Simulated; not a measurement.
# Bands by layer and vacuum level of bilayer ScClO, part 3 of 3

Aim: the bands that angle-resolved photoemission would see on bilayer ScClO, and the vacuum level.

DFT, r2SCAN, plane-wave PAW, default files, scalar-relativistic.

So far, gap on the k-mesh (eV): step 2 (the crystal that the slab is cut from) 4.43.

## 4. Bands by layer (continued)

The DOS has structure finer than the step of the table below, so its rows give means over 1 eV, whole bins alone (the curve runs from -27.7 to 5.08 eV). Peaks (eV: height): total -27.3: 61.2, -13.5: 19.7, -2.9: 17.7, -0.6: 24.7; Cl 3p -2.9: 4.99, -1.9: 7.19, -1.2: 9.44, -0.6: 16.3; O 2p -3.4: 6.36, -2.9: 9.26, -1.2: 6.97, -0.5: 7.27; Sc 3d -2.9: 2.76, 4.7: 14.2; Sc 4s -17.6: 0.642, -13.6: 0.587, -3.4: 0.377, -2.9: 0.334.

* holds the states left over by the projection beside any projected weight of its own. The DOS by E, zero at the valence-band maximum; means over each step; 7 of 9 lines; values in states/eV/cell:

| E (eV) | total | Cl 3p | O 2p | Sc 3d | Sc 4s | Sc 4p* | Cl 3s |
| --- | --- | --- | --- | --- | --- | --- | --- |
| -27 | 16.2 | 0.0135 | 0.185 | 0.0188 | 0.0205 | 0 | 0.00250 |
| -26 | 0 | 0 | 0 | 0 | 0 | 0 | 0 |
| -25 | 0 | 0 | 0 | 0 | 0 | 0 | 0 |
| -24 | 0 | 0 | 0 | 0 | 0 | 0 | 0 |
| -23 | 0 | 0 | 0 | 0 | 0 | 0 | 0 |
| -22 | 0 | 0 | 0 | 0 | 0 | 0 | 0 |
| -21 | 0 | 0 | 0 | 0 | 0 | 0 | 0 |
| -20 | 0 | 0 | 0 | 0 | 0 | 0 | 0 |
| -19 | 0 | 0 | 0 | 0 | 0 | 0 | 0 |
| -18 | 1.32 | 0.00193 | 0.00263 | 0.0374 | 0.251 | 0.0648 | 0.00256 |
| -17 | 6.68 | 0.00497 | 0.0159 | 0.612 | 0.237 | 0.275 | 0.00350 |
| -16 | 0 | 0 | 0 | 0 | 0 | 0 | 0 |
| -15 | 0 | 0 | 0 | 0 | 0 | 0 | 0 |
| -14 | 5.51 | 0.0131 | 0.0128 | 0.137 | 0.214 | 0.00904 | 5.09 |
| -13 | 2.49 | 0.00549 | 0.00455 | 0.0827 | 0.0298 | 0.00256 | 2.36 |
| -12 | 0 | 0 | 0 | 0 | 0 | 0 | 0 |
| -11 | 0 | 0 | 0 | 0 | 0 | 0 | 0 |
| -10 | 0 | 0 | 0 | 0 | 0 | 0 | 0 |
| -9 | 0 | 0 | 0 | 0 | 0 | 0 | 0 |
| -8 | 0 | 0 | 0 | 0 | 0 | 0 | 0 |
| -7 | 0 | 0 | 0 | 0 | 0 | 0 | 0 |
| -6 | 0 | 0 | 0 | 0 | 0 | 0 | 0 |
| -5 | 0.0260 | 0.00209 | 0.0178 | 0.00419 | 0.00122 | 4.0e-4 | 2.4e-4 |
| -4 | 6.39 | 0.727 | 4.20 | 1.10 | 0.197 | 0.0996 | 0.0498 |
| -3 | 10.1 | 2.77 | 5.41 | 1.50 | 0.250 | 0.136 | 0.0385 |
| -2 | 9.19 | 5.24 | 2.73 | 0.846 | 0.212 | 0.0912 | 0.0306 |
| -1 | 17.0 | 10.4 | 5.18 | 1.15 | 0.0847 | 0.137 | 0.0242 |
| 0 | 5.25 | 3.03 | 1.96 | 0.200 | 0.00524 | 0.0490 | 0.00433 |
| 1 | 0 | 0 | 0 | 0 | 0 | 0 | 0 |
| 2 | 0 | 0 | 0 | 0 | 0 | 0 | 0 |
| 3 | 0 | 0 | 0 | 0 | 0 | 0 | 0 |
| 4 | 0.442 | 0.00312 | 0.00599 | 0.419 | 0.00153 | 0.00906 | 7.6e-4 |

Simulated valence spectra by photon energy, shown to 13 eV, since a deeper line would dwarf them at some energies; the 100 % can be that line's tail at the edge; this run's widths, added to any smearing of the DOS itself: Gaussian 0.1 eV, Lorentzian 0.2 eV plus 0.08 an eV of depth. Table of intensity by binding energy, zero at the valence-band maximum; values in % of the maximum within 13 eV:

| binding energy (eV) | 21.2 eV | 100 eV | 1486.7 eV | 5414.7 eV | 5950 eV |
| --- | --- | --- | --- | --- | --- |
| -1.0 | 2.40 | 2.64 | 2.77 | 1.94 | 1.82 |
| -0.5 | 4.71 | 4.99 | 5.00 | 3.24 | 3.02 |
| 0.0 | 22.2 | 22.4 | 21.9 | 12.9 | 11.9 |
| 0.5 | 91.6 | 92.9 | 88.8 | 50.9 | 46.8 |
| 1.0 | 76.3 | 77.5 | 74.7 | 43.7 | 40.3 |
| 1.5 | 59.4 | 62.0 | 56.9 | 34.3 | 31.8 |
| 2.0 | 52.6 | 54.3 | 51.2 | 31.7 | 29.5 |
| 2.5 | 39.5 | 45.2 | 30.7 | 19.0 | 17.7 |
| 3.0 | 53.8 | 64.4 | 35.0 | 21.5 | 20.1 |
| 3.5 | 43.2 | 54.0 | 24.9 | 16.3 | 15.3 |
| 4.0 | 30.4 | 39.3 | 15.6 | 10.5 | 10.0 |
| 4.5 | 11.9 | 15.5 | 7.03 | 5.23 | 5.00 |
| 5.0 | 4.17 | 5.46 | 3.55 | 3.03 | 2.91 |
| 5.5 | 2.24 | 3.03 | 2.70 | 2.57 | 2.49 |
| 6.0 | 1.45 | 2.07 | 2.40 | 2.49 | 2.42 |
| 6.5 | 1.03 | 1.59 | 2.31 | 2.57 | 2.51 |
| 7.0 | 0.781 | 1.32 | 2.34 | 2.75 | 2.69 |
| 7.5 | 0.614 | 1.16 | 2.45 | 3.03 | 2.97 |
| 8.0 | 0.497 | 1.07 | 2.65 | 3.41 | 3.35 |
| 8.5 | 0.412 | 1.04 | 2.93 | 3.91 | 3.85 |
| 9.0 | 0.347 | 1.04 | 3.32 | 4.60 | 4.54 |
| 9.5 | 0.297 | 1.10 | 3.86 | 5.54 | 5.47 |
| 10.0 | 0.257 | 1.20 | 4.63 | 6.87 | 6.80 |
| 10.5 | 0.225 | 1.38 | 5.76 | 8.84 | 8.77 |
| 11.0 | 0.199 | 1.67 | 7.52 | 11.9 | 11.9 |
| 11.5 | - | 2.19 | 10.5 | 17.2 | 17.2 |
| 12.0 | - | 3.16 | 16.1 | 27.3 | 27.3 |
| 12.5 | - | 5.26 | 28.2 | 49.3 | 49.3 |

Maxima picked by a test of local sharpness, so broad peaks and shoulders can be missing; peaks within 0.45 eV of a curve's cut are left out. Valence peaks, by row:

| photon energy (eV) | binding energy (eV) | height (% of the maximum within 13 eV) | main shell | its share (%) |
| --- | --- | --- | --- | --- |
| 21.2 | 2.945 | 54.54 | O 2p | 52.2 |
| 21.2 | 1.845 | 53.74 | Cl 3p | 59.33 |
| 21.2 | 1.195 | 77.63 | Cl 3p | 57.2 |
| 21.2 | 0.6453 | 100 | Cl 3p | 65.2 |
| 100 | 17.1 | 19.36 | O 2s | 82.48 |
| 100 | 13.6 | 16.11 | Cl 3s | 84.38 |
| 100 | 2.945 | 65.21 | O 2p | 59 |
| 100 | 1.845 | 55.38 | Cl 3p | 44.73 |
| 100 | 1.195 | 81.34 | Cl 3p | 43.36 |
| 100 | 0.5953 | 100 | Cl 3p | 51.26 |
| 1487 | 17.1 | 52.06 | O 2s | 87.24 |
| 1487 | 13.6 | 93.3 | Cl 3s | 94.83 |
| 1487 | 2.945 | 35.69 | Cl 3p | 66.43 |
| 1487 | 1.895 | 52.76 | Cl 3p | 84.53 |
| 1487 | 0.6453 | 100 | Cl 3p | 90.21 |
| 5415 | 17.1 | 56.53 | O 2s | 83.85 |
| 5415 | 13.6 | 167.9 | Cl 3s | 97.03 |
| 5415 | 2.945 | 21.77 | Cl 3p | 64 |
| 5415 | 1.895 | 32.63 | Cl 3p | 80.25 |
| 5415 | 0.6453 | 57.66 | Cl 3p | 91.59 |
| 5950 | 17.1 | 54.72 | O 2s | 83.52 |
| 5950 | 13.6 | 168 | Cl 3s | 97.13 |
| 5950 | 2.945 | 20.33 | Cl 3p | 62.98 |
| 5950 | 1.895 | 30.31 | Cl 3p | 79.37 |
| 5950 | 0.6453 | 53.06 | Cl 3p | 91.43 |

The planar mean, electrostatic potential oscillates, so the rows of the table below give means over windows of 1.24 Å about each position, cut where the curve ends. Its maxima inside the range that stand out by 2 % of the span (Å: eV): 8.5: -1.52, 9.6: -4.59, 10.9: -4.60, 12.1: -1.85, 14.1: 7.16, 16.0: -1.85, 17.2: -4.60, 18.5: -4.59, 19.6: -1.52. Its minima: 7.8: -3.28, 9.2: -6.52, 10.3: -7.49, 11.3: -6.57, 12.6: -3.45, 15.5: -3.45, 16.8: -6.57, 17.8: -7.49, 18.9: -6.52, 20.3: -3.28.

From the valence-band maximum. Planar mean, electrostatic potential against z; means over each step:

| z (Å) | planar mean, electrostatic potential (eV) |
| --- | --- |
| 0.62 | 8.12 |
| 1.86 | 8.12 |
| 3.10 | 8.12 |
| 4.34 | 8.12 |
| 5.58 | 8.07 |
| 6.82 | 5.17 |
| 8.06 | -2.38 |
| 9.30 | -5.25 |
| 10.54 | -6.17 |
| 11.78 | -3.97 |
| 13.02 | -0.314 |
| 14.26 | 5.67 |
| 15.50 | -2.28 |
| 16.74 | -4.95 |
| 17.98 | -6.16 |
| 19.22 | -4.16 |
| 20.46 | -1.17 |
| 21.70 | 7.30 |
| 22.94 | 8.11 |
| 24.18 | 8.12 |
| 25.42 | 8.12 |
| 26.66 | 8.12 |
| 27.90 | 8.12 |

The intensity has structure finer than the step of the table below, so its rows give means over 1 eV, whole bins alone (the curve runs from -27.7 to 1.38 eV). Peaks (eV: height): Cl K-beta -0.7: 99.8; Cl K-beta, E along x -1.1: 91.9; Cl K-beta, E along y -1.1: 91.9; Cl K-beta, E along z -0.6: 140; Cl L2,3 -13.6: 99.6.

Shapes are the site's partial DOS without matrix elements, which overweights lines from ligand s bands. Intensity against emission energy less the core level's binding energy, zero at the valence-band maximum; means over each step; 7 of 10 lines; values in % of the unpolarised maximum:

| emission energy less the core level's binding energy (eV) | Cl K-beta | Cl K-beta, E along x | Cl K-beta, E along y | Cl K-beta, E along z | Cl L2,3 | Sc L-alpha | O K |
| --- | --- | --- | --- | --- | --- | --- | --- |
| -27 | 0.110 | 0.117 | 0.117 | 0.0942 | 0.242 | 0.818 | 1.08 |
| -26 | 0.0898 | 0.0947 | 0.0947 | 0.0801 | 0.263 | 0.521 | 0.569 |
| -25 | 0.0790 | 0.0818 | 0.0818 | 0.0734 | 0.301 | 0.395 | 0.287 |
| -24 | 0.0775 | 0.0794 | 0.0794 | 0.0738 | 0.357 | 0.389 | 0.179 |
| -23 | 0.0808 | 0.0822 | 0.0822 | 0.0780 | 0.435 | 0.452 | 0.133 |
| -22 | 0.0868 | 0.0879 | 0.0879 | 0.0846 | 0.543 | 0.588 | 0.112 |
| -21 | 0.0952 | 0.0959 | 0.0959 | 0.0938 | 0.700 | 0.854 | 0.105 |
| -20 | 0.106 | 0.106 | 0.106 | 0.107 | 0.936 | 1.43 | 0.107 |
| -19 | 0.123 | 0.120 | 0.120 | 0.128 | 1.32 | 3.01 | 0.124 |
| -18 | 0.148 | 0.140 | 0.140 | 0.163 | 2.01 | 8.54 | 0.180 |
| -17 | 0.171 | 0.164 | 0.164 | 0.185 | 3.34 | 15.8 | 0.231 |
| -16 | 0.185 | 0.183 | 0.183 | 0.190 | 6.62 | 7.78 | 0.182 |
| -15 | 0.219 | 0.217 | 0.217 | 0.225 | 18.9 | 4.00 | 0.190 |
| -14 | 0.290 | 0.280 | 0.280 | 0.310 | 72.0 | 6.33 | 0.285 |
| -13 | 0.322 | 0.313 | 0.313 | 0.338 | 60.4 | 5.38 | 0.290 |
| -12 | 0.338 | 0.341 | 0.341 | 0.333 | 15.0 | 1.90 | 0.266 |
| -11 | 0.399 | 0.407 | 0.407 | 0.383 | 5.70 | 1.08 | 0.312 |
| -10 | 0.497 | 0.509 | 0.509 | 0.472 | 2.97 | 0.880 | 0.399 |
| -9 | 0.646 | 0.663 | 0.663 | 0.610 | 1.82 | 0.891 | 0.543 |
| -8 | 0.881 | 0.906 | 0.906 | 0.831 | 1.23 | 1.08 | 0.793 |
| -7 | 1.29 | 1.32 | 1.32 | 1.22 | 0.894 | 1.56 | 1.29 |
| -6 | 2.12 | 2.14 | 2.14 | 2.06 | 0.695 | 2.92 | 2.61 |
| -5 | 4.54 | 4.32 | 4.32 | 4.99 | 0.672 | 10.8 | 10.4 |
| -4 | 14.0 | 13.5 | 13.5 | 15.0 | 1.51 | 62.5 | 64.1 |
| -3 | 33.0 | 38.8 | 38.8 | 21.4 | 1.36 | 89.4 | 87.2 |
| -2 | 59.3 | 69.9 | 69.9 | 38.0 | 1.09 | 62.8 | 57.5 |
| -1 | 90.8 | 86.0 | 86.0 | 100 | 0.888 | 69.6 | 85.3 |
| 0 | 46.6 | 34.7 | 34.7 | 70.4 | 0.379 | 20.1 | 39.3 |

Recipe: projected DOS times atomic cross section and asymmetry factor (unpolarised light, 54.7° from the beam), occupied states only, Fermi edge at 77 K, a Lorentzian width of 0.2 eV growing by 0.08 eV per eV of binding energy, and a resolution of 0.1 eV. Each atom is damped by exp[−depth/(λ cos θ)], θ = 30° from the normal, λ from the universal curve. Curves are cut 10 eV under the photon energy, above any shell that the free atom's threshold puts out of reach, or at the lower edge of the window: 11.2 eV at 21.2 eV, 27.7 eV at 100 eV, 27.7 eV at 1486.7 eV, 27.7 eV at 5414.7 eV and 27.7 eV at 5950 eV. A star in tables and legends marks shells that hold the states left over by the projection (0.3 % of the filled ones), a stand-in for orbitals that the files don't project on. Matrix elements of the solid and inelastic losses aren't modelled, nor non-dipole terms, which matter above 3 keV.

How the area divides among the shells (%):

| shell | 21.2 eV | 100 eV | 1486.7 eV | 5414.7 eV | 5950 eV |
| --- | --- | --- | --- | --- | --- |
| Cl 3s | 0.0 | 6.7 | 20.7 | 39.0 | 40.5 |
| Cl 3p | 48.0 | 22.2 | 18.8 | 11.3 | 10.7 |
| Sc 4s | 0.0 | 0.2 | 0.7 | 1.5 | 1.5 |
| Sc 3p | 0.0 | 17.1 | 42.8 | 32.8 | 31.8 |
| Sc 3d | 11.3 | 11.3 | 0.7 | 0.1 | 0.1 |
| O 2s | 0.0 | 10.0 | 13.6 | 14.5 | 14.5 |
| O 2p | 40.6 | 32.6 | 2.7 | 0.8 | 0.7 |

Regions along c: top from 17.3 to 24.4 Å, middle from 11.0 to 17.1 Å.

States with weight above 0.08 nearest the zero at M of the zone, within the window kept, -4.4 to 5.6 eV (levels that the program groups as degenerate share a row):

| E (eV) | weight, total | weight, top | weight, middle |
| --- | --- | --- | --- |
| -2.94 | 2.00 | 0.20 | 1.57 |
| -2.67 | 2.00 | 0.70 | 0.55 |
| -2.46 | 2.00 | 0.83 | 0.33 |
| -2.23 | 2.00 | 0.41 | 1.16 |
| -1.22 | 2.00 | 0.76 | 0.33 |
| -1.11 | 2.00 | 0.68 | 0.51 |
| -0.82 | 2.00 | 0.13 | 1.74 |
| -0.71 | 2.00 | 0.96 | 0.02 |
| -0.71 | 2.00 | 0.80 | 0.28 |
| -0.64 | 2.00 | 0.98 | 0.02 |

States with weight above 0.08 nearest the zero at Γ of the zone, within the window kept, -4.4 to 5.6 eV (levels that the program groups as degenerate share a row):

| E (eV) | weight, total | weight, top | weight, middle |
| --- | --- | --- | --- |
| -1.82 | 1.00 | 0.19 | 0.62 |
| -1.28 | 2.00 | 0.40 | 1.17 |
| -1.20 | 1.00 | 0.33 | 0.33 |
| -1.15 | 2.00 | 0.71 | 0.53 |
| -0.85 | 2.00 | 0.68 | 0.63 |
| -0.68 | 2.00 | 0.51 | 0.98 |
| -0.51 | 1.00 | 0.38 | 0.21 |
| -0.17 | 2.00 | 0.84 | 0.29 |
| -0.09 | 2.00 | 0.69 | 0.59 |
| -0.02 | 1.00 | 0.20 | 0.57 |

States with weight above 0.08 nearest the zero at X of the zone, within the window kept, -4.4 to 5.6 eV (levels that the program groups as degenerate share a row):

| E (eV) | weight, total | weight, top | weight, middle |
| --- | --- | --- | --- |
| -2.83 | 2.00 | 0.68 | 0.60 |
| -2.74 | 2.00 | 0.84 | 0.23 |
| -2.73 | 2.00 | 0.87 | 0.17 |
| -2.64 | 2.00 | 0.79 | 0.38 |
| -1.50 | 2.00 | 0.67 | 0.56 |
| -1.33 | 2.00 | 0.85 | 0.20 |
| -0.84 | 2.00 | 0.75 | 0.47 |
| -0.62 | 2.00 | 0.40 | 1.16 |
| -0.57 | 2.00 | 0.07 | 1.87 |
| -0.46 | 2.00 | 0.99 | 0.02 |

The largest force component on a free atom is 0.034 eV/Å, a little over the usual target of 0.03 eV/Å.

## 5. Summary of results

| Quantity | Value |
| --- | --- |
| ionisation potential | 8.12 eV |
| electron affinity (Kohn–Sham) | 3.63 eV |

**Reading.** The valence top of bilayer ScClO lies 8.12 eV below the vacuum and the lowest empty level 3.63 eV. The gap on the path is indirect, from a point between Γ and X to a point between M and Γ. At 21.2 eV the valence spectrum has its highest listed peaks within 10.8 eV at 0.6 eV (Cl 3p), 1.2 eV (Cl 3p), 1.8 eV (Cl 3p) and 2.9 eV (O 2p). At 1486.7 eV the valence spectrum has its highest listed peaks within 13 eV at 0.6 eV (Cl 3p), 1.9 eV (Cl 3p) and 2.9 eV (Cl 3p). The shell named is the one with most of the intensity, cross sections included, not always the one with most states there. In the main run, from 1486.7 eV towards hard X-rays the Cl 3s share grows by 20 points, as its cross section falls more slowly with photon energy than those of the shells it gains on. The structure comes from a computed Materials Project entry, not from a measurement. The in-plane lattice is the parent's, not this functional's own, and band edges are sensitive to such strain. Where the k-mesh misses a band edge that the path finds, ionisation potential and affinity are moved to the path's edges (step: bands). The affinity uses the Kohn–Sham gap, which is too small, so the true affinity is lower and the true ionisation potential usually higher.

What the underlying runs cost (ScClO, cutoff 500 eV), all on 4 threads of AMD EPYC 7B13 (Zen 3), shared host:

| run | level | atoms | k-mesh | dense mesh | wall time |
| --- | --- | --- | --- | --- | --- |
| SCF, fields at the nuclei and DOS | r2SCAN | 6 | 8×8×4 | 12×12×6 | 12 s |
| relaxation of atoms | r2SCAN+D3(BJ) | 12 | 6×6×1 | – | 29 s |
| SCF, states at listed k-points, fields at the nuclei and DOS | r2SCAN | 12 | 8×8×1 | – | 24 s |

[Hosts, paths, dates, database ids (printed as entryN), source tags and the programs' standing remarks are cut or masked in the printed files.]

[Maps of the electrostatic potential energy from the program leave out the sawtooth potential of an applied field or a dipole correction, so their vacuum need not be flat; work functions include it.]
